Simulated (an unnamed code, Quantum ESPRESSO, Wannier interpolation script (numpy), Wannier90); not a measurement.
# LiAu: intrinsic spin Hall effect

Aim: the intrinsic spin Hall conductivity of LiAu and its change with filling.

Program: the unnamed code. Level of theory: PBEsol, plane waves, spinors with spin–orbit coupling; Wannier interpolation. Results are calculated unless marked as measured.

### Step 1. The starting structure

The structure is cubic, space group Pm-3m (No. 221). The conventional cell has a = 3.084 Å, b = 3.084 Å, c = 3.084 Å, α = 90.00°, β = 90.00°, γ = 90.00°. Li has 8 Au at 2.67 Å nearest. Au has 8 Li at 2.67 Å nearest. Farther neighbours are not listed.

The cell is taken from the Materials Project. The cell comes from a database of computed structures and need not be a phase that has been made.

### Step 2. SCF on spinors

A spin Hall current needs spin–orbit coupling here, so the states are spinors from the start. The run fixes the density and the energy scale for the windows of the Wannier step. A path through the zone is solved too, as a test for the model.

input.yaml reads:

```yaml
crystal:
  lattice:
    - [3.08394824, 0.0, 0.0]
    - [0.0, 3.08394824, 0.0]
    - [0.0, 0.0, 3.08394824]
  atoms:
    - { symbol: Li, position: [0.0, 0.0, 0.0] }
    - { symbol: Au, position: [0.5, 0.5, 0.5] }
kpoints:
  mp_grid: { grid: [7, 7, 7] }
  band_path:
    path:
      - [0.0, 0.0, 0.0]
      - [0.0, 0.5, 0.0]
      - [0.5, 0.5, 0.0]
      - [0.0, 0.0, 0.0]
      - [0.5, 0.5, 0.5]
      - [0.0, 0.5, 0.0]
    npoints: 15
scf:
  occupations: { method: fermi_dirac, width: 0.05 }
  n_extra_bands: 16
  max_iter: 120
hamiltonian:
  xc: pbesol
magnetization:
  noncollinear: true
  spin_orbit: true
output:
  write_bands: true
  eigenvalues: true
checkpoint:
  write: ck
```

The run is started by

```
> dft run input.yaml --threads 2 --pin off --max-ram 6144MiB --backend cpu --events-out ev --progress --plain --runs-dir out
```

Numbers of over 12 decimals in the logs are rounded to 6 here.

Log:

```text
scf.n_extra_bands = 16 over 22 filled bands (N_el = 22.0): the run solves 38 bands
Engine: dft, aarch64-unknown-linux-gnu
Pseudopotentials: kind: paw_fr
Pseudopotential: Li, paw_fr, valence charge 3, recommended cutoff 420 eV (normal), Li.paw#standard-fr
Pseudopotential: Au, paw_fr, valence charge 19, recommended cutoff 420 eV (normal), Au.paw#standard-fr
Functional definition: PBEsol
  exchange = pbesol_x
  correlation = pbesol_c
non-collinear run that drives no moment, with spin-orbit: no starting moment large enough to seed its density (crystal.atoms[].spin), no starting occupations that ask for one, no magnetisation constraint and no magnetic field, so the semilocal B_xc is pinned to zero
Crystal: 2 atoms, lattice volume = 29.331 Å³
Basis set: ecut = 420 eV, 587 PW (Γ)
Bands: 38, of which v1, the nominal top of the filled ones, is band 22 counted from 1 (21 counted from 0)
Symmetry: 48 space group operations + 48 with time reversal
Magnetic group: BNS 221.93 (UNI 1595), of the structure as read, at distance tolerance 3.1e-5 Å
k-points: 20 of 343
Projection manifold: j_resolved (fully-relativistic pseudo-atomic orbitals)
Non-local potential: Li, projectors of the file, l = 0: 3, l = 1: 4, l = 2: 2
Non-local potential: Au, projectors of the file, l = 0: 3, l = 1: 4, l = 2: 4, l = 3: 2
PAW form: soft (Blöchl's): semilocal exchange-correlation on the pseudo side does not see the compensation charge
PAW frozen core: Au, regenerated for the run's functional, and the local potential with it (the file was generated under x = pbe(κ = 0.804, μ = 0.219515), c = pbe(β = 0.066725))
PAW one-centre angular grid: Li, 110 points (default); XC on 64 Gauss nodes
PAW one-centre angular grid: Au, 590 points (default); XC on 64 Gauss nodes
Initial density: superposition of atomic densities (chi_scale 0.1, normalization cell, long waves kept (reshape's long-wave potential 0.00 eV rms))
Initial wavefunctions: pseudopotential atomic-orbital guess
Functional: x = pbesol(κ = 0.804, μ = 0.123457), c = pbesol(β = 0.046)
SCF iter   1: F=—  HF=-13249.274085 eV  |F-HF|=—  |Δ(HF+E_count)|=         —  Δρ=1.17e-1  dr2=5.82e0  dr2_m=0.00e0 (ungated)  ethr=3.10e-3  |M|=0.00e0 ∫|m|=0.00e0 μB  |m|>n=0.0e0 m-floor=0.0e0 τ_xc=0.0e0  β_m=0.30  ⟨swp⟩=5.8  Hψ=1676  notcnv=0  defer=78
preconditioner: auto → none  [metal: Δε(μ)=0.067 eV  Ē_g=14.323 eV  σ=0.050 eV  W_gap=0.32  n_scr=6 (ndim 8)  ℏωp=23.8 eV  f_vac=0.000  D(μ)=1.03/eV (n_scr^D=6)  sad-step TF]
SCF iter   2: F=—  HF=-13248.298433 eV  |F-HF|=—  |Δ(HF+E_count)|=   9.76e-1  Δρ=6.29e-2  dr2=1.72e0  dr2_m=0.00e0 (ungated)  ethr=3.10e-3  |M|=0.00e0 ∫|m|=0.00e0 μB  |m|>n=0.0e0 m-floor=0.0e0 τ_xc=0.0e0  β_m=0.46  ⟨swp⟩=2.5  Hψ=620  notcnv=0  defer=186
SCF iter   3: F=—  HF=-13247.822837 eV  |F-HF|=—  |Δ(HF+E_count)|=   4.76e-1  Δρ=1.43e-2  dr2=4.48e-2  dr2_m=0.00e0 (ungated)  ethr=3.10e-3  |M|=0.00e0 ∫|m|=0.00e0 μB  |m|>n=0.0e0 m-floor=0.0e0 τ_xc=0.0e0  β_m=0.67  ⟨swp⟩=2.1  Hψ=502  notcnv=0  defer=186
SCF iter   4: F=—  HF=-13247.814751 eV  |F-HF|=—  |Δ(HF+E_count)|=   8.09e-3  Δρ=4.32e-3  dr2=8.10e-3  dr2_m=0.00e0 (ungated)  ethr=2.03e-4  |M|=0.00e0 ∫|m|=0.00e0 μB  |m|>n=0.0e0 m-floor=0.0e0 τ_xc=0.0e0  β_m=0.73  ⟨swp⟩=2.2  Hψ=748  notcnv=0  defer=192
SCF iter   5: F=—  HF=-13247.812897 eV  |F-HF|=—  |Δ(HF+E_count)|=   1.85e-3  Δρ=1.09e-3  dr2=4.95e-4  dr2_m=0.00e0 (ungated)  ethr=3.68e-5  |M|=0.00e0 ∫|m|=0.00e0 μB  |m|>n=0.0e0 m-floor=0.0e0 τ_xc=0.0e0  β_m=0.87  ⟨swp⟩=1.9  Hψ=369  notcnv=0  defer=192
SCF iter   6: F=—  HF=-13247.812805 eV  |F-HF|=—  |Δ(HF+E_count)|=   9.20e-5  Δρ=1.24e-4  dr2=4.30e-6  dr2_m=0.00e0 (ungated)  ethr=2.25e-6  |M|=0.00e0 ∫|m|=0.00e0 μB  |m|>n=0.0e0 m-floor=0.0e0 τ_xc=0.0e0  β_m=0.85  ⟨swp⟩=2.0  Hψ=404  notcnv=0  defer=192
SCF iter   7: F=—  HF=-13247.812794 eV  |F-HF|=—  |Δ(HF+E_count)|=   1.16e-5  Δρ=2.67e-5  dr2=2.92e-7  dr2_m=0.00e0 (ungated)  ethr=1.96e-8  |M|=0.00e0 ∫|m|=0.00e0 μB  |m|>n=0.0e0 m-floor=0.0e0 τ_xc=0.0e0  β_m=0.88  ⟨swp⟩=2.6  Hψ=500  notcnv=0  defer=192
SCF iter   8: F=-13247.812794 eV  HF=-13247.812794 eV  |F-HF|=1.31e-10  |Δ(HF+E_count)|=   7.88e-8  Δρ=8.23e-7  dr2=1.50e-10  dr2_m=0.00e0 (ungated)  ethr=4.55e-10  |M|=0.00e0 ∫|m|=0.00e0 μB  |m|>n=0.0e0 m-floor=0.0e0 τ_xc=0.0e0  ⟨swp⟩=9.8  Hψ=1748  notcnv=0
SCF 1 converged in 8 iterations: F = -13247.812794 eV  dr2 = 1.50e-10
  greatest PAW one-centre occupation: 1.001 electrons in one spin orbital (limit 2), on the Au atom at site 1 (counted from 0), in its partial waves of l = 0
NSCF: frozen V_eff on 76 k-points
SCF converged after 8 iterations
Magnetization: |M| = 0.0000 μB,  M = (+0.0000, +0.0000, +0.0000) μB
Absolute magnetization: 0.0000 μB (∫|m|)
  site 0: m = (+0.0000, +0.0000, +0.0000) μB, |m| = 0.0000 μB  (R = 1.10 Å)
  site 1: m = (+0.0000, +0.0000, +0.0000) μB, |m| = 0.0000 μB  (R = 1.10 Å)
Free energy (F): -13247.812794 eV
Harris-Foulkes:  -13247.812794 eV  (|F-HF|=1.31e-10)
Internal energy: -13247.803313 eV  (E = F + TS)
E sigma→0 (E₀):  -13247.808053 eV
Entropy (-TS):   -0.009481 eV (-4.741 meV/atom)
Fermi energy:    13.073514 eV
--- Per-component energies (eV) ---
  E_band       = -414.622591
  E_kinetic    = 627.901133
  E_local      = -2368.718772  (includes V_loc(G=0)·N_el)
  E_nonlocal   = 29.597183
  E_hartree    = 977.820864
  E_xc         = -238.189634
  E_vxc        = -289.660853  (∫ρ·V_xc dr)
  E_paw        = -9612.222644  (= ΣΔE_a)
  E_vpaw       = -369.385046  (= ΣTr[D̂ρ^β])
  E_aug_tail   = 0.001352  (compensation charges beyond the density's cutoff)
  E_ewald      = -2664.307763
  E_core_change = 0.314969  (= ΣΔE_core)
  E_smearing   = -0.009481  (= −TS)
  E_closure    = -0.000000  (closes the sum)
  Σ components = -13247.812794   (vs F -13247.812794, Δ=0.00e0)
--- Band table (eV; the first three rows and the last of 20) ---
  k-point 0: bands = [... 18 lower, 9.6347, 9.6347, 10.4449, 10.4449, 19.0946, 19.0946, 20.2150, 20.2150, ... 12 higher]
  k-point 1: bands = [... 18 lower, 9.5815, 9.5815, 10.3200, 10.3200, 18.1993, 18.1993, 20.1463, 20.1463, ... 12 higher]
  k-point 2: bands = [... 18 lower, 9.3843, 9.3843, 10.1672, 10.1672, 15.5518, 15.5518, 21.5774, 21.5774, ... 12 higher]
  k-point 19: bands = [... 18 lower, 10.5016, 10.5016, 14.5431, 14.5431, 16.7685, 16.7685, 17.7201, 17.7201, ... 12 higher]
```

Wall time 5.6 s (2 threads of Arm Neoverse V2, shared host); peak memory 0.35 GiB.

The column dr2 measures how far the density is from self-consistency, as an energy; F and HF (Harris–Foulkes) agree once it is small.

Numbers from this step:

```yaml
fermi_energy: 13.07 eV
```

The run, held to time reversal, converged; its Fermi energy lies at 13.07 eV on this program's zero.

### Step 3. Wannier functions

Hall sums need up to millions of k-points, far too many to solve directly. Wannier functions carry the Hamiltonian from a coarse mesh to any point. States in the frozen window are kept exactly on the mesh, and the wide outer window gives the s and p orbitals states to project on.

Trial orbitals: Li 2s, Li 2p, Au 6s, Au 6p and Au 5d (26 spinor functions). The windows are counted from the Fermi energy of the run before: outer to 41.5 eV above it, frozen to 3.0 eV.

input.yaml, the sections that differ from step 2:

```yaml
kpoints:
  mp_grid: { grid: [7, 7, 7] }
checkpoint:
  read: ck
output:
  wannier:
    kmesh: [5, 5, 5]
    projections:
      - { species: Li, l: s, shell: 2 }
      - { species: Li, l: p, shell: 2 }
      - { species: Au, l: s, shell: 6 }
      - { species: Au, l: p, shell: 6 }
      - { species: Au, l: d, shell: 5 }
    seedname: w
    disentanglement: { window: [5.08, 54.6], frozen_window: [5.08, 16.07] }
# crystal, scf, hamiltonian, magnetization: as in step 2
```

Log:

```text
Li: the file doesn't list 2p, so it is added from the neutral free atom; the dataset's partial waves leave at most 2.1e-5 of an orbital's norm unspanned inside its sphere
Au: the file doesn't list 6p, so it is added from the neutral free atom; the dataset's partial waves leave at most 1.8e-2 of an orbital's norm unspanned inside its sphere
[...]
Crystal: 2 atoms, lattice volume = 29.331 Å³
Basis set: ecut = 420 eV, 587 PW (Γ)
Bands: 38, of which v1, the nominal top of the filled ones, is band 22 counted from 1 (21 counted from 0)
Symmetry: 48 space group operations + 48 with time reversal
[...]
k-points: 20 of 343
Projection manifold: j_resolved (fully-relativistic pseudo-atomic orbitals)
[...]
Stability of the state it starts from, as read at its close in the noncollinear treatment: not read negative (Ritz values of 1 − χ₀K, real part plus size of imaginary part, from 0.96 to 1.2, by its mixing steps under the symmetry group of the SCF that read it)
[...]
iter 1 solved again at ethr=5.04e-8 eV; its pass at ethr=3.10e-3 eV (dr2=1.11e-5 eV) is discarded
SCF iter   1: F=—  HF=-13247.812794 eV  |F-HF|=—  |Δ(HF+E_count)|=         —  Δρ=5.59e-7  dr2=5.74e-11  dr2_m=0.00e0 (ungated)  ethr=5.04e-8  |M|=0.00e0 ∫|m|=0.00e0 μB  |m|>n=0.0e0 m-floor=0.0e0 τ_xc=0.0e0  β_m=0.30  ⟨swp⟩=4.3  Hψ=2772  notcnv=0  defer=4
eigensolver tolerance schedule: the retry pair's looser diagonalisation over-reported the residual by 193248.98 of it (diagonalisation noise at an unbounded share of the residual, at the tolerance the schedule requests for it); recorded, not acted on — ethr = c·dr2/N_el stays at c = 1.0e-1
[...]
SCF iter   2: F=-13247.812794 eV  HF=-13247.812794 eV  |F-HF|=3.64e-12  |Δ(HF+E_count)|=   2.53e-7  Δρ=3.61e-7  dr2=1.78e-11  dr2_m=0.00e0 (ungated)  ethr=1.00e-12  |M|=0.00e0 ∫|m|=0.00e0 μB  |m|>n=0.0e0 m-floor=0.0e0 τ_xc=0.0e0  ⟨swp⟩=7.5  Hψ=1457  notcnv=0
SCF 1 converged in 2 iterations: F = -13247.812794 eV  dr2 = 1.78e-11
[...]
NSCF: frozen V_eff on 12 k-points
WARN: eigensolver did not converge (k=11): 2 band(s) unlocked after 20 sweeps at ethr=2.71e-12 eV (storage-precision floor; scheduled 1.00e-12 eV) (lowest unlocked band 36, counted from 0; max residual 6.84e-5 eV among the unlocked bands, 6.84e-5 eV over every band; other slots of this pass that fall short are told together in one closing line; warning suppressed until the next SCF loop or pass starts)
the Wannier pass solved 12 of the 125 points of its mesh, and has the states at the others by symmetry: states obtained by the crystal's operations at points that were solved too leave a residual of 3.74e-13 eV (read by the count's bands and the next), within 5.56e-6 eV
[...]
SCF converged after 2 iterations
Magnetization: |M| = 0.0000 μB,  M = (+0.0000, +0.0000, +0.0000) μB
Absolute magnetization: 0.0000 μB (∫|m|)
  site 0: m = (+0.0000, +0.0000, +0.0000) μB, |m| = 0.0000 μB  (R = 1.10 Å)
  site 1: m = (+0.0000, +0.0000, +0.0000) μB, |m| = 0.0000 μB  (R = 1.10 Å)
Free energy (F): -13247.812794 eV
[...]
Internal energy: -13247.803313 eV  (E = F + TS)
E sigma→0 (E₀):  -13247.808053 eV
Entropy (-TS):   -0.009481 eV (-4.741 meV/atom)
Fermi energy:    13.073512 eV
[...]
--- Band table (eV; the first three rows and the last of 20) ---
  k-point 0: bands = [... 18 lower, 9.6347, 9.6347, 10.4449, 10.4449, 19.0946, 19.0946, 20.2150, 20.2150, ... 12 higher]
  k-point 1: bands = [... 18 lower, 9.5815, 9.5815, 10.3200, 10.3200, 18.1993, 18.1993, 20.1463, 20.1463, ... 12 higher]
  k-point 2: bands = [... 18 lower, 9.3843, 9.3843, 10.1672, 10.1672, 15.5518, 15.5518, 21.5774, 21.5774, ... 12 higher]
  k-point 19: bands = [... 18 lower, 10.5016, 10.5016, 14.5431, 14.5431, 16.7685, 16.7685, 17.7201, 17.7201, ... 12 higher]
```

Run time: 12 s. Hardware: 2 threads; peak memory 0.64 GiB; 22 s of CPU time.

The run warns that some states missed the solver's threshold; the test on the path below shows whether that reached the model.

The run wrote the overlaps, projections and energies for the next step.

### Step 4. Sums over the zone

The spin Berry curvature peaks sharply where spin–orbit coupling splits states near the Fermi energy, so the sum is repeated on finer meshes, and a temperature smooths the occupation step.

A script picks the subspace from the projections, lowers the spread by a short descent, and takes spin and orbital operators from the orthonormalised projections. Pairs of states closer than 0.02 eV are damped in the spin and orbital sums (the key broadening serves the optics alone). Meshes are rounded to multiples of the Wannier mesh, and the results are averaged over the point group, which imposes its zeros and equalities. The tops of the windows are set anew from the energies on the Wannier mesh. The key l_leaves_out drops the listed p shells from the orbital operator. 

berry.in reads:

```
seed = w
model = projections
fermi_energy = 13.07351
temperature = 300
threads = 2
electrons = 12
meshes = 30 30 30  70 70 70  100 100 100
reduce_mesh = true
outer_window = 5.08 53.72
frozen_window = 5.08 16.07
subspace_iterations = 15
spread_steps = 150
start = atomic
l_leaves_out = 2 4  # p shells of the metals
broadening = 0.1
bands_file = bands.tsv
path = 0 0 0  0 0.5 0  0.5 0.5 0  0 0 0  0.5 0.5 0.5  0 0.5 0
check_window = 1.5
```

The run is started by

```
> python berry.py berry.in
```

Log:

```text
Wannier interpolation of Berry-phase quantities

 bands 72, functions 26, k-points 125 (5 5 5), neighbours 6
 states in the outer window: 54 to 60; frozen: 12 to 14
 subspace: Omega_I = 19.3046 A^2 after 15 iterations; least singular value of the projections 4.85e-02; spread descent 47 steps; share on the trial orbitals 0.9838
 total spread 31.7415 A^2
   n      centre (A)                     spread (A^2)
   1    0.0000    0.0000    0.0000     1.4414
   2    0.0000    0.0000    0.0000     1.4414
   3    0.0000    0.0000    0.0000     1.1915
   4    0.0000    0.0000    0.0000     1.1915
   5    0.0000    0.0000    0.0000     1.1915
   6    0.0000    0.0000    0.0000     1.1915
[...]
sums are averaged over 96 operations of the point group (48 with time reversal)
 Fermi level of the model for 12 electrons at 300 K: 12.8117 eV (-262 meV from the typed one)

 bands on the path within 1.5 eV of the Fermi level: miss against the run's own, r.m.s. 52.9 meV, largest 114 meV (256 levels)
 model ready after 11 s

 anomalous Hall conductivity at the Fermi level (S/cm)
   mesh            T = 0: yz          zx          xy    |  T: yz          zx          xy       seconds   points summed
   30   30   30          0.0         0.0         0.0  |         0.0         0.0         0.0      15.1     27000
   70   70   70          0.0         0.0         0.0  |         0.0         0.0         0.0       8.4     15000
  100  100  100          0.0         0.0         0.0  |         0.0         0.0         0.0      20.2     35750
 mesh 30 30 30: spin Hall z:xy x:yz y:zx     552.1     552.1     552.1; orbital    -784.9    -784.9    -784.9; Nernst   0.000   0.000   0.000
 mesh 70 70 70: spin Hall z:xy x:yz y:zx     553.2     553.2     553.2; orbital    -786.7    -786.7    -786.7; Nernst   0.000   0.000   0.000
 mesh 100 100 100: spin Hall z:xy x:yz y:zx     553.1     553.1     553.1; orbital    -787.0    -787.0    -787.0; Nernst   0.000   0.000   0.000
 largest part removed by the averaging on the shifted mesh 30 30 30 (noise of model and mesh): ahc 0, shc 3, ohc 2

 at the Fermi level, T = 300 K: states below 12.000, density of states 0.436 /eV a cell
[...]
plasma energies xx yy zz (eV):    7.198    7.198    7.198
[...]
spin Hall conductivity ((hbar/e) S/cm); rows current, columns field
   x         0.0        0.0        0.0
             0.0        0.0      553.1
             0.0     -553.1        0.0
   y         0.0        0.0     -553.1
             0.0        0.0        0.0
           553.1        0.0        0.0
   z         0.0      553.1        0.0
          -553.1        0.0        0.0
             0.0        0.0        0.0
 orbital (atom-centred) Hall conductivity ((hbar/e) S/cm); rows current, columns field
   x         0.0        0.0        0.0
             0.0        0.0     -787.0
             0.0      787.0        0.0
   y         0.0        0.0      787.0
             0.0        0.0        0.0
          -787.0        0.0        0.0
   z         0.0     -787.0        0.0
           787.0        0.0        0.0
             0.0        0.0        0.0
[...]
done after 55 s
```

It took 55 s on 2 threads; peak memory 0.37 GiB.

The model misses the run's bands near the Fermi energy by more than 50 meV r.m.s. or 400 meV, so its sums are not taken as properties.

Numbers from this step:

```
least singular value of the projections            : 0.04855
miss along the path near the Fermi energy, r.m.s.  : 0.05287 eV
miss along the path near the Fermi energy, largest : 0.1142 eV
```

### Step 5. What came out

| Property | Result |
| --- | --- |
| Hall conductivities | none obtained |

What this shows: No Hall value is taken from this chain: the model missed its limits, as told above.

[Logs and program files are shortened in this print: banners, set-up blocks, solver, clock and traceback lines can be left out without a mark of their own.]

[Logs are printed without paths, hosts, clocks, repeated set-up lines and the standing remarks that a program may print on its own settings, such as how far it seeks lower states.]

[Hosts, paths, dates, database ids (printed as entryN), source tags and the programs' standing remarks are cut or masked in the printed files.]

[Where a cell is said to come from a database of computed structures, the database is the Materials Project.]

[Lattice constants of own cells that a recipe calls measured were typed without a cited source.]

[This study's Quantum ESPRESSO runs used version 7.5.]
